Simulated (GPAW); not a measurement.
# CdTe: convergence and level of theory in optics

Settings are changed, step by step, from a base run on CdTe. The cell comes from an older database entry, whose edges can differ from later determinations, mostly by under a per cent.

Main program and level: GPAW 26.7.0; DFT, LDA, plane-wave PAW (GPAW data sets), scalar-relativistic, RPA, optical limit.

The database entry behind the starting cell differs from later determinations by our own check (an axis about 1.1 % short against later determinations), so it need not match the best structure at ambient conditions.

## (1) The structure

It takes space group F-43m (No. 216, cubic). Conventional cell: a = 6.410 Å, b = 6.410 Å, c = 6.410 Å, α = 90.00°, β = 90.00°, γ = 90.00°. Nearest to Te lie 4 Cd at 2.78 Å. Cd has 4 Te at 2.78 Å nearest. Farther neighbours and most contacts between anions are not listed.

Structure file:

```
Te Cd
1.0
     0.00000    3.20500    3.20500
     3.20500    0.00000    3.20500
     3.20500    3.20500    0.00000
Te Cd
1 1
Direct
  0.75000 0.75000 0.75000
  0.00000 0.00000 0.00000
```

## (2) Ground state

First the ground state: is it a metal or has it a gap?

This step: DFT, LDA, plane-wave PAW (GPAW data sets), scalar-relativistic, ground state (GPAW 26.7.0).

The input, gs.py:

```python
from ase import Atoms
from ase.dft.bandgap import bandgap
from gpaw import GPAW, PW, FermiDirac

atoms = Atoms(['Te', 'Cd'],
              cell=[[0.000000000000, 3.205000000000, 3.205000000000],
                    [3.205000000000, 0.000000000000, 3.205000000000],
                    [3.205000000000, 3.205000000000, 0.000000000000]],
              scaled_positions=[[0.750000000000, 0.750000000000, 0.750000000000],
                                [0.000000000000, 0.000000000000, 0.000000000000]],
              pbc=[True, True, True])
atoms.calc = GPAW(mode=PW(450), xc='LDA', kpts={'size': (6, 6, 6), 'gamma': True},
                  occupations=FermiDirac(0.05), maxiter=150, txt='gs.txt')
print('energy (eV)', atoms.get_potential_energy())
print('Fermi level (eV)', atoms.calc.get_fermi_level())
print('valence electrons', atoms.calc.get_number_of_electrons())
print('gap (eV)', bandgap(atoms.calc, output=None)[0])
print('direct gap (eV)', bandgap(atoms.calc, direct=True, output=None)[0])
atoms.calc.write('gs.gpw')
```

On the command line:

```sh
OMP_NUM_THREADS=1 python gs.py
```

Numbers of over 12 decimals in the logs are rounded to 6 here.

The program printed:

```text
__  _  _
 | _ |_)|_||  |
 |__||  | ||/\| - 26.7.0

Versions:
  Python: 3.12.14
  ASE:    3.29.0
  Numpy:  2.5.5
  Scipy:  1.18.1
  Libxc:  7.0.0

Input parameters:
  mode=PW(ecut=450.000000),
  kpts=MonkhorstPack(size=(6, 6, 6), gamma=True),
  maxiter=150,
  occupations=Occupations(name='fermi-dirac', width=0.05, fixmagmom=False),
  xc=XC(name='LDA')

Diagonalizing LCAO Hamiltonian
Converting LCAO to pw mode

[...]
|          1 |        -4.573 |     2.000 |
|          2 |        -4.573 |     2.000 |
[...]
|         11 |         8.267 |     0.000 |
|         12 |         8.267 |     0.000 |

Gap: 0.608 eV
Transition (v -> c):
  (s=0, k=0, n=8, [0.00, 0.00, 0.00]) -> (s=0, k=0, n=9, [0.00, 0.00, 0.00])
No difference between direct/indirect transitions

--- standard output ---
energy (eV) -6.296812
Fermi level (eV) 4.109931
valence electrons 18.0
gap (eV) 0.608016
direct gap (eV) 0.608016
[key lines of the parts left out:]
Converged in 8 steps
Free energy:      -6.296825
dipole moment: (-16.657093, -16.657093, -16.657093)  # |e|*Ang
```

It took 5.2 s on 1 thread of Arm Neoverse V2, shared host; peak memory 0.14 GiB.

This step gave:

* energy: -6.297 eV
* Fermi energy: 4.110 eV
* gap on the k-mesh: 0.6080 eV
* direct gap on the mesh: 0.6080 eV
* electrons: 18

There is a gap, 0.61 eV on this mesh (points off the mesh can give less), so no carriers' term is needed.

## (3) Bands for the response

The response needs many more empty bands than the density does.

This step: DFT, LDA, plane-wave PAW (GPAW data sets), scalar-relativistic, bands at fixed density (GPAW 26.7.0).

The input, nscf.py:

```python
from ase.dft.bandgap import bandgap
from gpaw import GPAW, FermiDirac

calc = GPAW('gs.gpw').fixed_density(kpts={'size': (12, 12, 12), 'gamma': True}, nbands=48, convergence={'bands': 42},
                                    occupations=FermiDirac(0.001), txt='nscf.txt')
print('gap (eV)', bandgap(calc, output=None)[0])
print('direct gap (eV)', bandgap(calc, direct=True, output=None)[0])
print('top band over the Fermi level (eV)', min(calc.get_eigenvalues(kpt=k)[41] for k in range(len(calc.get_ibz_k_points()))) - calc.get_fermi_level())
calc.write('full.gpw', mode='all')
```

On the command line:

```sh
OMP_NUM_THREADS=1 python nscf.py
```

The program printed:

```text
Diagonalizing LCAO Hamiltonian
Converting LCAO to pw mode
convergence criteria:
- Maximum integral of absolute [eigenst]ate change: 4e-08 eV^2 / valence electron
maximum number of iterations: 150

SCF iterations
|iter     |      energy | eigst |  dens |
|iter:   1||             | +3.67 |       |
|iter:   2||             | +2.31 |       |
|iter:   3||             | +1.36 |       |
[...]
|iter:  13||             | -6.40 |       |
|iter:  14||             | -7.02 |       |
|iter:  15||             | -7.50c|       |
SCF steps: 15
  __  _  _
 | _ |_)|_||  |
 |__||  | ||/\| - 26.7.0

Versions:
  Python: 3.12.14
  ASE:    3.29.0
  Numpy:  2.5.5
  Scipy:  1.18.1
  Libxc:  7.0.0

Input parameters:
  mode=PW(ecut=450.000000),
  convergence={'bands': 42},
  gpts=array([24, 24, 24]),
  kpts=MonkhorstPack(size=(12, 12, 12), gamma=True),
  maxiter=150,
  nbands=48,
  occupations=Occupations(name='fermi-dirac', width=0.001, fixmagmom=False),
  parallel={},
  xc=XC(name='LDA')

--- standard output ---
gap (eV) 0.608016
direct gap (eV) 0.608016
top band over the Fermi level (eV) 29.976780
```

Elapsed: 2.1 min, on 1 thread; peak memory 0.25 GiB.

## (4) Dielectric function, RPA

Transitions between filled and empty bands, summed over the zone, give the optical response, so mesh, band count and broadening shape it.

The induced potential is part of this response.

This step: DFT, LDA, plane-wave PAW (GPAW data sets), scalar-relativistic, RPA, optical limit (GPAW 26.7.0).

The input, df.py:

```python
from gpaw.response.df import DielectricFunction

df = DielectricFunction('full.gpw', frequencies={'type': 'nonlinear', 'domega0': 0.03, 'omega2': 8},
                        ecut=50,
                        eta=0.15,
                        nbands=42,
                        txt='df.txt')
for direction in ['x']:
    df.get_dielectric_function(xc='RPA', direction=direction, filename=f'df_{direction}.csv')
```

On the command line:

```sh
OMP_NUM_THREADS=1 python df.py
```

The program printed:

```text
Using integrator: PointIntegrator
NonLinearFrequencyDescriptor(from 0.000 to 44.848 eV, 451 points)
Nonperiodic BCs:  [False False False]
Using integrator: PointIntegrator
NonLinearFrequencyDescriptor(from 0.000 to 44.848 eV, 451 points)
Nonperiodic BCs:  [False False False]

Calculating chi0 body with:
    Ground state adapter containing:
    Number of spins: 1
    Number of kpoints: 1728
    Number of irreducible kpoints: 72
    Number of completely occupied states: 9
    Number of partially occupied states: 9

    Linear response parametrization:
    q_c: [0.0, 0.0, 0.0]
[...]
Calculating chi0 optical extensions with:
    Ground state adapter containing:
    Number of spins: 1
    Number of kpoints: 1728
    Number of irreducible kpoints: 72
    Number of completely occupied states: 9
    Number of partially occupied states: 9

    Linear response parametrization:
    Number of frequency points: 451
    Planewave cutoff: 50.0
    Number of bands: 42
    Number of planewaves: 59
    Broadening (eta): 0.15
Integrating chi0 head and wings.

Symmetries of q_c:
    Direct symmetries (Uq -> q): 24
    Indirect symmetries (TUq -> q): 24
In total 48 allowed symmetries.

72 groups of equivalent kpoints. 95.833333% reduction.

Integral kind: spectral function wings
```

The job ended after 15 s (1 thread; peak memory 0.3 GiB).

Read-outs, printed or worked out from the files:

- electronic dielectric constant ε∞, mean over x, y and z (by symmetry where fewer were run): 9.562
- centre of weight of the strongest loss peak in the window: 14.13 eV

The Im ε, E ∥ x has structure finer than the step of the table below, so its rows give means over 1 eV, whole bins alone (the curve runs from 0 to 29.9 eV). Peaks (eV: height): 0.6: 2.69, 3.0: 8.28, 4.4: 13.2, 6.0: 7.01.

Sum at mesh points, not converged in k; values under the direct gap are tails of Lorentzian lines. The Im ε, E ∥ x by photon energy; means over each step:

photon energy (eV), Im ε, E ∥ x and a bar:
```
        1        1.9 ######
        2        3.8 #############
        3        6.9 #########################
        4        8.3 ##############################
        5        8.2 ##############################
        6        6.0 ######################
        7        3.7 #############
        8        2.3 ########
        9        1.4 #####
       10        1.1 ###
       11        1.0 ###
       12        0.7 ##
       13        0.7 ##
       14        0.6 ##
       15        0.5 #
       16        0.4 #
       17        0.4 #
       18        0.4 #
       19        0.4 #
       20        0.4 #
       21        0.3 
       22        0.3 
       23        0.3 
       24        0.2 
       25        0.2 
       26        0.2 
       27        0.2 
       28        0.2 
       29        0.2
```

## (5) Bootstrap kernel with scissors of 1 eV

The bootstrap kernel takes its long-range strength from the dielectric function itself, with no typed parameter.

This step: DFT, LDA, plane-wave PAW (GPAW data sets), scalar-relativistic, linear-response TDDFT with the bootstrap kernel, optical limit (GPAW 26.7.0).

df.py: that of step 4 with these lines changed.

```diff
@@ -6,4 +6,5 @@
                         nbands=42,
+                        eshift=1,
                         txt='df.txt')
 for direction in ['x']:
-    df.get_dielectric_function(xc='RPA', direction=direction, filename=f'df_{direction}.csv')
+    df.get_dielectric_function(xc='Bootstrap', direction=direction, filename=f'df_{direction}.csv')
```

On the command line:

```sh
OMP_NUM_THREADS=1 python df.py
```

The program printed:

```text
Using integrator: PointIntegrator
NonLinearFrequencyDescriptor(from 0.000 to 44.848 eV, 451 points)
Nonperiodic BCs:  [False False False]
Using integrator: PointIntegrator
NonLinearFrequencyDescriptor(from 0.000 to 44.848 eV, 451 points)
Nonperiodic BCs:  [False False False]

Calculating chi0 body with:
    Ground state adapter containing:
    Number of spins: 1
    Number of kpoints: 1728
    Number of irreducible kpoints: 72
    Number of completely occupied states: 9
    Number of partially occupied states: 9

    Linear response parametrization:
    q_c: [0.0, 0.0, 0.0]
[...]
Calculating chi0 optical extensions with:
    Ground state adapter containing:
    Number of spins: 1
    Number of kpoints: 1728
    Number of irreducible kpoints: 72
    Number of completely occupied states: 9
    Number of partially occupied states: 9

    Linear response parametrization:
    Number of frequency points: 451
    Planewave cutoff: 50.0
    Number of bands: 42
    Number of planewaves: 59
    Broadening (eta): 0.15
Integrating chi0 head and wings.

Symmetries of q_c:
    Direct symmetries (Uq -> q): 24
    Indirect symmetries (TUq -> q): 24
In total 48 allowed symmetries.

72 groups of equivalent kpoints. 95.833333% reduction.

Integral kind: spectral function wings
```

The job ended after 15 s (1 thread; peak memory 0.3 GiB).

This step gave:

```
electronic dielectric constant ε∞, mean over x, y and z (by symmetry where fewer were run) : 8.050
main peak of Im epsilon, first axis                                                        : 5.362 eV
centre of weight of the strongest loss peak in the window                                  : 15.58 eV
```

The Im ε has structure finer than the step of the table below, so its rows give means over 1 eV, whole bins alone (the curve runs from 0 to 29.9 eV). Peaks (eV: height): base run 0.6: 2.69, 3.0: 8.28, 4.4: 13.2, 6.0: 7.01; bootstrap kernel with scissors of 1 eV 1.6: 3.59, 3.9: 10.1, 5.4: 14.3, 7.0: 6.57.

The runs together. The Im ε by photon energy; means over each step:

| photon energy (eV) | base run | bootstrap kernel with scissors of 1 eV |
| --- | --- | --- |
| 1 | 1.87 | 0.568 |
| 2 | 3.81 | 2.54 |
| 3 | 6.89 | 5.24 |
| 4 | 8.28 | 8.39 |
| 5 | 8.24 | 9.64 |
| 6 | 5.99 | 7.70 |
| 7 | 3.70 | 5.60 |
| 8 | 2.30 | 3.37 |
| 9 | 1.45 | 2.13 |
| 10 | 1.09 | 1.37 |
| 11 | 0.950 | 1.05 |
| 12 | 0.734 | 0.927 |
| 13 | 0.683 | 0.718 |
| 14 | 0.609 | 0.673 |
| 15 | 0.465 | 0.601 |
| 16 | 0.447 | 0.461 |
| 17 | 0.366 | 0.446 |
| 18 | 0.359 | 0.366 |
| 19 | 0.370 | 0.360 |
| 20 | 0.363 | 0.372 |
| 21 | 0.317 | 0.364 |
| 22 | 0.298 | 0.319 |
| 23 | 0.271 | 0.300 |
| 24 | 0.247 | 0.273 |
| 25 | 0.243 | 0.250 |
| 26 | 0.225 | 0.245 |
| 27 | 0.235 | 0.227 |
| 28 | 0.220 | 0.236 |
| 29 | 0.186 | 0.221 |

ε∞ goes from 9.56 to 8.05 and the centre of weight of the strongest loss peak goes from 14.1 to 15.6 eV, at about the same cost with the bands' step included (this step alone took 15 s, against 15 s). Kernel and scissors change together here, so their effects are mixed.

## (6) Broadening, 0.5 eV

Only the lines' width or shape changes, not the transitions.

This step: DFT, LDA, plane-wave PAW (GPAW data sets), scalar-relativistic, RPA, optical limit (GPAW 26.7.0).

The input, df.py:

```python
from gpaw.response.df import DielectricFunction

df = DielectricFunction('full.gpw', frequencies={'type': 'nonlinear', 'domega0': 0.03, 'omega2': 8},
                        ecut=50,
                        eta=0.5,
                        nbands=42,
                        txt='df.txt')
for direction in ['x']:
    df.get_dielectric_function(xc='RPA', direction=direction, filename=f'df_{direction}.csv')
```

On the command line:

```sh
OMP_NUM_THREADS=1 python df.py
```

The program printed:

```text
Using integrator: PointIntegrator
NonLinearFrequencyDescriptor(from 0.000 to 44.848 eV, 451 points)
Nonperiodic BCs:  [False False False]
Using integrator: PointIntegrator
NonLinearFrequencyDescriptor(from 0.000 to 44.848 eV, 451 points)
Nonperiodic BCs:  [False False False]

Calculating chi0 body with:
    Ground state adapter containing:
    Number of spins: 1
    Number of kpoints: 1728
    Number of irreducible kpoints: 72
    Number of completely occupied states: 9
    Number of partially occupied states: 9

    Linear response parametrization:
    q_c: [0.0, 0.0, 0.0]
[...]
Calculating chi0 optical extensions with:
    Ground state adapter containing:
    Number of spins: 1
    Number of kpoints: 1728
    Number of irreducible kpoints: 72
    Number of completely occupied states: 9
    Number of partially occupied states: 9

    Linear response parametrization:
    Number of frequency points: 451
    Planewave cutoff: 50.0
    Number of bands: 42
    Number of planewaves: 59
    Broadening (eta): 0.5
Integrating chi0 head and wings.

Symmetries of q_c:
    Direct symmetries (Uq -> q): 24
    Indirect symmetries (TUq -> q): 24
In total 48 allowed symmetries.

72 groups of equivalent kpoints. 95.833333% reduction.

Integral kind: spectral function wings
```

The job ended after 15 s (1 thread; peak memory 0.3 GiB).

Numbers from this step:

```
electronic dielectric constant ε∞, mean over x, y and z (by symmetry where fewer were run) : 8.931
centre of weight of the strongest loss peak in the window                                  : 14.34 eV
```

The Im ε has structure finer than the step of the table below, so its rows give means over 1 eV, whole bins alone (the curve runs from 0 to 29.9 eV). Peaks (eV: height): base run 0.6: 2.69, 3.0: 8.28, 4.4: 13.2, 6.0: 7.01; broadening, 0.5 eV 4.5: 8.43.

The runs together. The Im ε by photon energy; means over each step:

| photon energy (eV) | base run | broadening, 0.5 eV |
| --- | --- | --- |
| 1 | 1.87 | 1.70 |
| 2 | 3.81 | 3.66 |
| 3 | 6.89 | 5.98 |
| 4 | 8.28 | 7.25 |
| 5 | 8.24 | 7.28 |
| 6 | 5.99 | 5.43 |
| 7 | 3.70 | 3.73 |
| 8 | 2.30 | 2.42 |
| 9 | 1.45 | 1.63 |
| 10 | 1.09 | 1.22 |
| 11 | 0.950 | 0.999 |
| 12 | 0.734 | 0.813 |
| 13 | 0.683 | 0.712 |
| 14 | 0.609 | 0.628 |
| 15 | 0.465 | 0.511 |
| 16 | 0.447 | 0.461 |
| 17 | 0.366 | 0.401 |
| 18 | 0.359 | 0.379 |
| 19 | 0.370 | 0.379 |
| 20 | 0.363 | 0.363 |
| 21 | 0.317 | 0.328 |
| 22 | 0.298 | 0.303 |
| 23 | 0.271 | 0.279 |
| 24 | 0.247 | 0.257 |
| 25 | 0.243 | 0.245 |
| 26 | 0.225 | 0.233 |
| 27 | 0.235 | 0.232 |
| 28 | 0.220 | 0.217 |
| 29 | 0.186 | 0.191 |

ε∞ goes from 9.56 to 8.93 and the centre of weight of the strongest loss peak goes from 14.1 to 14.3 eV, at about the same cost with the bands' step included (this step alone took 15 s, against 15 s).

(Part 1 of 2 ends here.)

[Machine, clock and banner lines and Python warnings are left out of the logs.]

[Logs are printed without paths, hosts, clocks, repeated set-up lines and the standing remarks that a program may print on its own settings, such as how far it seeks lower states.]

[Hosts, paths, dates, database ids (printed as entryN), source tags and the programs' standing remarks are cut or masked in the printed files.]
